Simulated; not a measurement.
# BaSnF6 (R-3): F_i (4-fold void), q = +1, part 2 of 2

Aim: the structure, spin and electronic states of F_i (4-fold void) in BaSnF6 (R-3) with charge +1. The model is a cell of 64 host atoms with 1 F put in.

Plane-wave PAW DFT, PBEsol; relaxation and single points of a defect supercell at fixed charge in a uniform background.

So far. Step 2 (Relaxing the atoms, PBEsol): Among the atoms that came to bonding distance: F3–F65 1.67 Å (from 1.94); F16–F65 1.73 Å (from 1.90).

### 3. Levels and charges at this geometry

Level of this step: plane-wave PAW DFT, PBEsol; single point of a charged defect supercell on the structure relaxed with PBEsol.

Defect states can disperse in a cell of this size, so the energy is taken again at a 2×2×2 shifted mesh, on the relaxed structure. This run also reports how far each state near the gap is spread.

The sampling is now a 2×2×2 shifted mesh.

Contents of qp1.point/input.yaml:

```yaml
crystal:
  checkpoint: "../qp1.relax_smeared.run"
  host: checkpoint
total_charge: 1
basis:
  ecutwfc: 420
  xc_grid: 2
hamiltonian:
  xc: pbesol
kpoints:
  mp_grid: { grid: [2, 2, 2], shift: [0.5, 0.5, 0.5] }
scf:
  occupations: { method: fermi_dirac, width: 0.01 }
  max_iter: 100
output:
  forces: true
  eigenvalues: true
  charged_corrections:
    epsilon: [2.44, 2.44, 2.55]
    static_epsilon: [10.54, 10.54, 10.08]
    defect_position: [0.11578, 0.167432, 0.470505]
  eigenstates: { localisation: true }
  populations: true
  band_densities: [{ bands: [v1, v1] }, { bands: [c1, c1] }]
  write_density: true
  write_potential: true
  volumetric_format: npy
  elf: true
checkpoint:
  read: "../qp1.relax_smeared.run"
  write: "../qp1.point.run"
  compress: false
  write_wavefunctions: false
  write_every: 100000
```

Run with:

```bash
$ dft run input.yaml --threads 4 --pin off --max-ram 7536MiB --backend cpu --events-out ev --progress --plain --runs-dir out
```

Numbers of over 12 decimals in the logs are rounded to 6 here.

The log of the run:

```text
[...]
crystal.checkpoint: the structure is that of <dir>, a `relax` run, at its step 14: its result, under pbesol at a charge of 1 e; 65 atoms read, 0 with a starting moment; crystal.structure_sha256 for this input is
[...]
Crystal: 65 atoms, lattice volume = 935.830 Å³
Basis set: ecut = 420 eV, 18341 PW (Γ), exchange–correlation on 144×144×144 points (8 copies of the dense FFT grid, shifted against one another)
Bands: 332, of which v1, the nominal top of the filled ones, is band 267 counted from 1 (266 counted from 0)
Symmetry: 1 space group operations
[...]
k-points: 4 of 8 (time reversal used)
[...]
SCF iter   5: F=-133783.956337 eV  HF=-133783.956337 eV  |F-HF|=2.86e-8  |Δ(HF+E_count)|=   3.26e-8  Δρ=2.15e-6  dr2=3.81e-8  ethr=1.87e-11  ⟨swp⟩=10.5  Hψ=9927  notcnv=0
SCF 1 converged in 5 iterations: F = -133783.956337 eV  dr2 = 3.81e-8
[...]
SCF converged after 5 iterations
Free energy (F): -133783.956337 eV
[...]
Internal energy: -133783.956337 eV  (E = F + TS)
E sigma→0 (E₀):  -133783.956337 eV
Fermi energy:    4.008401 eV
[...]
--- Forces (eV/Å), atoms counted from 1 ---
  atom   1  Ba    -0.00218987     0.00180514     0.00339927
  atom   2  Sn     0.00183196    -0.01695117    -0.01458085
  atom   3  F      0.00358178     0.00532301    -0.00517725
  [... 2 atoms left out ...]
  atom   6  F     -0.00500430     0.00213588    -0.00009674
  [... 2 atoms left out ...]
  atom   9  Ba    -0.00779526     0.01671116     0.01508232
  atom  10  Sn    -0.00630786    -0.00170646    -0.00577438
  atom  11  F      0.00217031     0.00069633    -0.00093192
  atom  12  F      0.00209271    -0.00300305    -0.00135370
  [... 3 atoms left out ...]
  atom  16  F     -0.00451851    -0.00350269     0.00782804
  [... 20 atoms left out ...]
  atom  37  F      0.00243821    -0.00205498    -0.00324537
  [... 27 atoms left out ...]
  atom  65  F      0.00104032    -0.00454094    -0.00493665
  max |Σ_I F_I| component: 7.89e-5 eV/Å
[...]
F Makov-Payne    = n/a  (the rows are of the electrons' constant alone; dft place-levels tells what screens the charge)
[...]
--- Band table (eV) ---
[...]
[... further k-points left out ...]
--- Löwdin populations: 65 sites ---
  site symbol       q [e]
     0     Ba      8.1757
     1     Sn     12.0422
     2      F      7.2098
  [... 2 atoms left out ...]
     5      F      7.5565
  [... 2 atoms left out ...]
     8     Ba      8.1756
     9     Sn     12.0352
    10      F      7.5497
    11      F      7.5479
  [... 3 atoms left out ...]
    15      F      7.2629
  [... 20 atoms left out ...]
    36      F      7.5604
  [... 27 atoms left out ...]
    64      F      7.0413
  spilling = 0.005313 (of n_electrons = 534.000000)
--- Band densities, each state counted as filled ---
  window                                       electrons  max residual (eV)  cut levels
  bands: [v1, v1]                               2.000000             3.2e-9           0
  bands: [c1, c1]                               2.000000             4.2e-5           0
```

Wall time 2 min (4 threads of Arm Neoverse V1, shared host); peak memory 5.1 GiB; 7.6 min of CPU time.

In the SCF lines HF is the Harris–Foulkes energy and dr2 the Hartree energy of the density residual, in eV; the loop may stop once dr2 is under the threshold and the program's other checks hold. Hψ counts applications of the Hamiltonian.

Under PBEsol at a 2×2×2 shifted mesh the largest force component on this structure is 0.02 eV/Å.

From eigenstates.tsv, first k-point; energies on the run's zero. The participation number counts the atoms that a state is spread over, of 65; bands count from 0.

```
spin  band  energy (eV)  occupation  participation  largest share on  share
both   261        3.313        2.00           24.7               F36   0.10
both   262        3.338        2.00           19.1               F37   0.10
both   263        3.349        2.00           14.5               F20   0.14
both   264        3.380        2.00           17.8               F31   0.12
both   265        3.456        2.00           14.2               F24   0.14
both   266        3.477        2.00           10.5               F38   0.20
both   267        4.534        0.00            3.0               F65   0.44
both   268        8.997        0.00           17.4               Sn2   0.16
both   269        9.289        0.00           15.3              Sn10   0.15
both   270        9.419        0.00           27.1              Sn58   0.09
both   271        9.677        0.00           19.1              Sn50   0.14
```

Under PBEsol at the first k-point of a 2×2×2 shifted mesh, the highest filled state is spread over 10 of 65 atoms, and the lowest empty one, 1.06 eV above it, is spread over 3 of 65 atoms.

Valence electrons by atom (Löwdin), nearest atoms first, with the excess over far atoms of the same element, which can also hold differences between inequivalent host sites (the log counts sites from 0):

```
atom  distance from the centre (Å)  electrons  excess
 F65                          0.28      7.041  -0.521
  F3                          1.67      7.210  -0.353
 F16                          1.77      7.263  -0.300
 F37                          2.33      7.560  -0.002
 Ba9                          2.38      8.176   0.002
 F12                          2.45      7.548  -0.015
  F6                          2.71      7.556  -0.006
Sn10                          3.00     12.035  -0.017
```

Smooth density of the highest filled band in the ab plane at fractional z = 0.471, through the centre, with atoms of Ba and F within 0.45 Å of it.

Values in Å⁻³, 13 rows by 16 columns, each cell a mean:
```
0.00 0.00 0.00 0.00 0.00 0.00 0.00 0.00 0.00 0.00 0.00 0.00 0.00 0.00 0.00 0.00
0.00 0.00 0.00 0.00 0.00 0.00 0.00 0.00 0.00 0.00 0.00 0.00 0.00 0.00 0.00 0.00
0.00 0.00 0.00 0.00 0.00 0.00 0.00 0.00 0.00 0.00 0.00 0.00 0.00 0.00 0.00 0.00
0.00 0.00 0.00 0.00 0.00 0.00 0.00 0.00 0.00 0.00 0.00 0.00 0.00 0.00 0.00 0.00
0.00 0.00 0.00 0.00 0.00 0.00 0.00 0.00 0.00 0.00 0.00 0.00 0.00 0.00 0.00 0.00
0.00 0.00 0.00 0.00 0.00 0.00 0.00 0.00 0.00 0.00 0.00 0.00 0.00 0.00 0.00 0.00
0.00 0.00 0.00 0.00 0.00 0.00 0.00 0.00 0.00 0.00 0.00 0.00 0.00 0.00 0.00 0.00
0.00 0.00 0.00 0.00 0.00 0.00 0.00 0.00 0.00 0.00 0.00 0.04 0.02 0.00 0.00 0.00
0.00 0.00 0.00 0.00 0.00 0.00 0.00 0.00 0.00 0.00 0.02 0.12 0.05 0.00 0.00 0.00
0.00 0.00 0.00 0.00 0.00 0.00 0.00 0.00 0.00 0.00 0.00 0.01 0.00 0.00 0.01 0.00
0.00 0.00 0.01 0.00 0.00 0.00 0.00 0.00 0.00 0.00 0.00 0.00 0.00 0.00 0.01 0.00
0.00 0.00 0.00 0.00 0.00 0.00 0.00 0.00 0.00 0.00 0.00 0.00 0.00 0.00 0.00 0.00
0.00 0.00 0.00 0.00 0.00 0.00 0.00 0.00 0.00 0.00 0.00 0.00 0.00 0.00 0.00 0.00
```
Columns run along a (9.9 Å), rows up along b (9.9 Å). Atoms in or near the plane, at fractional coordinates: Ba at (0.98, 0.97), Ba at (0.99, 0.50), Ba at (0.50, 0.99), Ba at (0.51, 0.51), F at (0.13, 0.19).

Smooth density of the lowest empty band in the ab plane at fractional z = 0.471, through the centre, with atoms of Ba and F within 0.45 Å of it.

Values in units of 1e-1 Å⁻³, 13 rows by 16 columns, each cell a mean:
```
0.0 0.0 0.0 0.0 0.0 0.0 0.0 0.0 0.0 0.0 0.0 0.0 0.0 0.0 0.0 0.0
0.0 0.0 0.0 0.0 0.0 0.0 0.0 0.0 0.0 0.0 0.0 0.0 0.0 0.0 0.0 0.0
0.0 0.0 0.0 0.0 0.0 0.0 0.0 0.0 0.0 0.0 0.0 0.0 0.0 0.0 0.0 0.0
0.0 0.0 0.0 0.0 0.0 0.0 0.0 0.0 0.0 0.0 0.0 0.0 0.0 0.0 0.0 0.0
0.0 0.0 0.0 0.0 0.0 0.0 0.0 0.0 0.0 0.0 0.0 0.0 0.0 0.0 0.0 0.0
0.0 0.0 0.0 0.0 0.0 0.0 0.0 0.0 0.0 0.0 0.0 0.0 0.0 0.0 0.0 0.0
0.0 0.0 0.0 0.0 0.0 0.0 0.0 0.0 0.0 0.0 0.0 0.0 0.0 0.0 0.0 0.0
0.0 0.0 0.0 0.0 0.0 0.0 0.0 0.0 0.0 0.0 0.0 0.0 0.0 0.0 0.0 0.0
0.0 0.0 0.0 0.0 0.0 0.0 0.0 0.0 0.0 0.0 0.0 0.0 0.0 0.0 0.0 0.0
0.0 1.0 2.0 0.1 0.0 0.0 0.0 0.0 0.0 0.0 0.0 0.0 0.0 0.0 0.0 0.0
0.1 2.9 9.2 0.4 0.0 0.0 0.0 0.0 0.0 0.0 0.0 0.0 0.0 0.0 0.0 0.0
0.0 0.1 0.5 0.1 0.0 0.0 0.0 0.0 0.0 0.0 0.0 0.0 0.0 0.0 0.0 0.0
0.0 0.0 0.0 0.0 0.0 0.0 0.0 0.0 0.0 0.0 0.0 0.0 0.0 0.0 0.0 0.0
```
Columns run along a (9.9 Å), rows up along b (9.9 Å). Atoms in or near the plane, at fractional coordinates: Ba at (0.98, 0.97), Ba at (0.99, 0.50), Ba at (0.50, 0.99), Ba at (0.51, 0.51), F at (0.13, 0.19).

Electrostatic potential energy in the ab plane at fractional z = 0.471, through the centre, with atoms of Ba and F within 0.45 Å of it. With pseudopotentials it is smooth inside the atoms' cores, unlike the true potential.

Values in eV, 13 rows by 16 columns, each cell a mean:
```
-27  -3   9   8  10   8  -8 -29 -30 -12   7   9  10   4 -20 -33
 -7   6   7 -14   3  10   5  -4  -3   6   7 -11   3   7  -6 -16
  9  11  12   9  11  12  11  10  10  11  11   7  10  10   8   7
 11  11  12  12  12  12  12  11  11  11  12  12  12  12  11  10
  4   7  10  12  12  12  10   7   4   7  10  12  12  12   9   5
-25  -8   7  11  12  10   2 -17 -24 -10   7  11  12   9  -2 -21
-32 -14   7  11  11   9  -7 -30 -32 -17   6  11  11   7 -14 -32
-14   2   9   7   6   9   1 -13 -13   1   8  -4   4   9  -2 -16
  8  10  11  11  11  11   9   8   8  11  11   2   8  11   9   7
 11   3  -8   8  12  12  12  11  12  12  12  12  12  12  12  11
 10 -19 -31   1  12  12  12  11  10  11  11  12  12  12  12  11
  5   3   3  11  12  11   8   1  -4   3   9  12  12  11   9   6
-17   1   9  12  12   9  -4 -26 -30 -15   6  11  11   8  -5 -21
```
Columns run along a (9.9 Å; values clipped at the 3rd and 97th percentile), rows up along b (9.9 Å). Atoms in or near the plane, at fractional coordinates: Ba at (0.98, 0.97), Ba at (0.99, 0.50), Ba at (0.50, 0.99), Ba at (0.51, 0.51), F at (0.13, 0.19).

From the caveats of place-levels on the PBEsol run of this state at a 2×2×2 shifted mesh, each cut to its opening words:

- charge +1: the far atoms show a dipole or second moment of the defect's charge, for which the correction takes or leaves out 0.254 eV: further moments aren't read, and [...]
- charge +1: its displacements don't fall off away from the defect: farther atoms stand 0.074 Å off the host's places

### 4. Outcome

```yaml
charge: +1
total_moment: none, the run has no spin polarisation
energy_gained_in_the_first_finished_relaxation_of_this_state_as_set_up: 3.35 eV, from the start as set up
largest_displacement_from_the_places_given_at_the_start: 0.47 Å
neighbours_of_f65: F 1.67, F 1.73, F 2.37, F 2.43, F 2.44, Ba 2.66 Å
correction_by_place_levels_image_charge_and_alignment_pbesol: 0.28 eV
highest_filled_state_at_the_first_k_point: spread over 10 of 65 atoms
lowest_empty_state_at_the_first_k_point: 1.06 eV above it, spread over 3 of 65 atoms
```

**Reading.** At charge +1 the cell relaxes by 3.35 eV from its start (a figure that depends in part on that start) in its first finished relaxation; after the last one (PBEsol) atoms stand up to 0.47 Å from the places given at the start; at the first k-point the highest filled state is spread over 10 of 65 atoms and the lowest empty one lies 1.06 eV above it. place-levels (PBEsol) holds charge +1 at 0 μB (lowest) and 2 μB (0.18 eV over the lowest), and puts (+1/0) at 0.04 eV above the valence top, with a gap of 5.25 eV. The energy fell by 3.345 eV from the randomly displaced start; against the sites as typed, F12 ends farthest off, by 0.47 Å, once the mean shift is taken out. Against a neutral run at the same places, place-levels reads the difference in charge as narrow (1.62 Å where it is widest against the cell, wide from 1.68 Å); the carrier so read can be that of either run. Fixed occupations did not converge here, and a width of 0.01 eV did. Keep in mind: PBEsol makes the gap too small and tends to spread out bound carriers; spin–orbit coupling, which can matter with heavy atoms, is left out.

[Logs are printed without paths, hosts, clocks, repeated set-up lines and the standing remarks that a program may print on its own settings, such as how far it seeks lower states.]

[Hosts, paths, dates, database ids (printed as entryN), source tags and the programs' standing remarks are cut or masked in the printed files.]

[A defect's name tells the site on which it was built; relaxed atoms can leave that site.]

[For some hosts the program warned that the k-mesh of the response run may be too coarse for force constants and the static dielectric constant; such warnings are not shown here.]
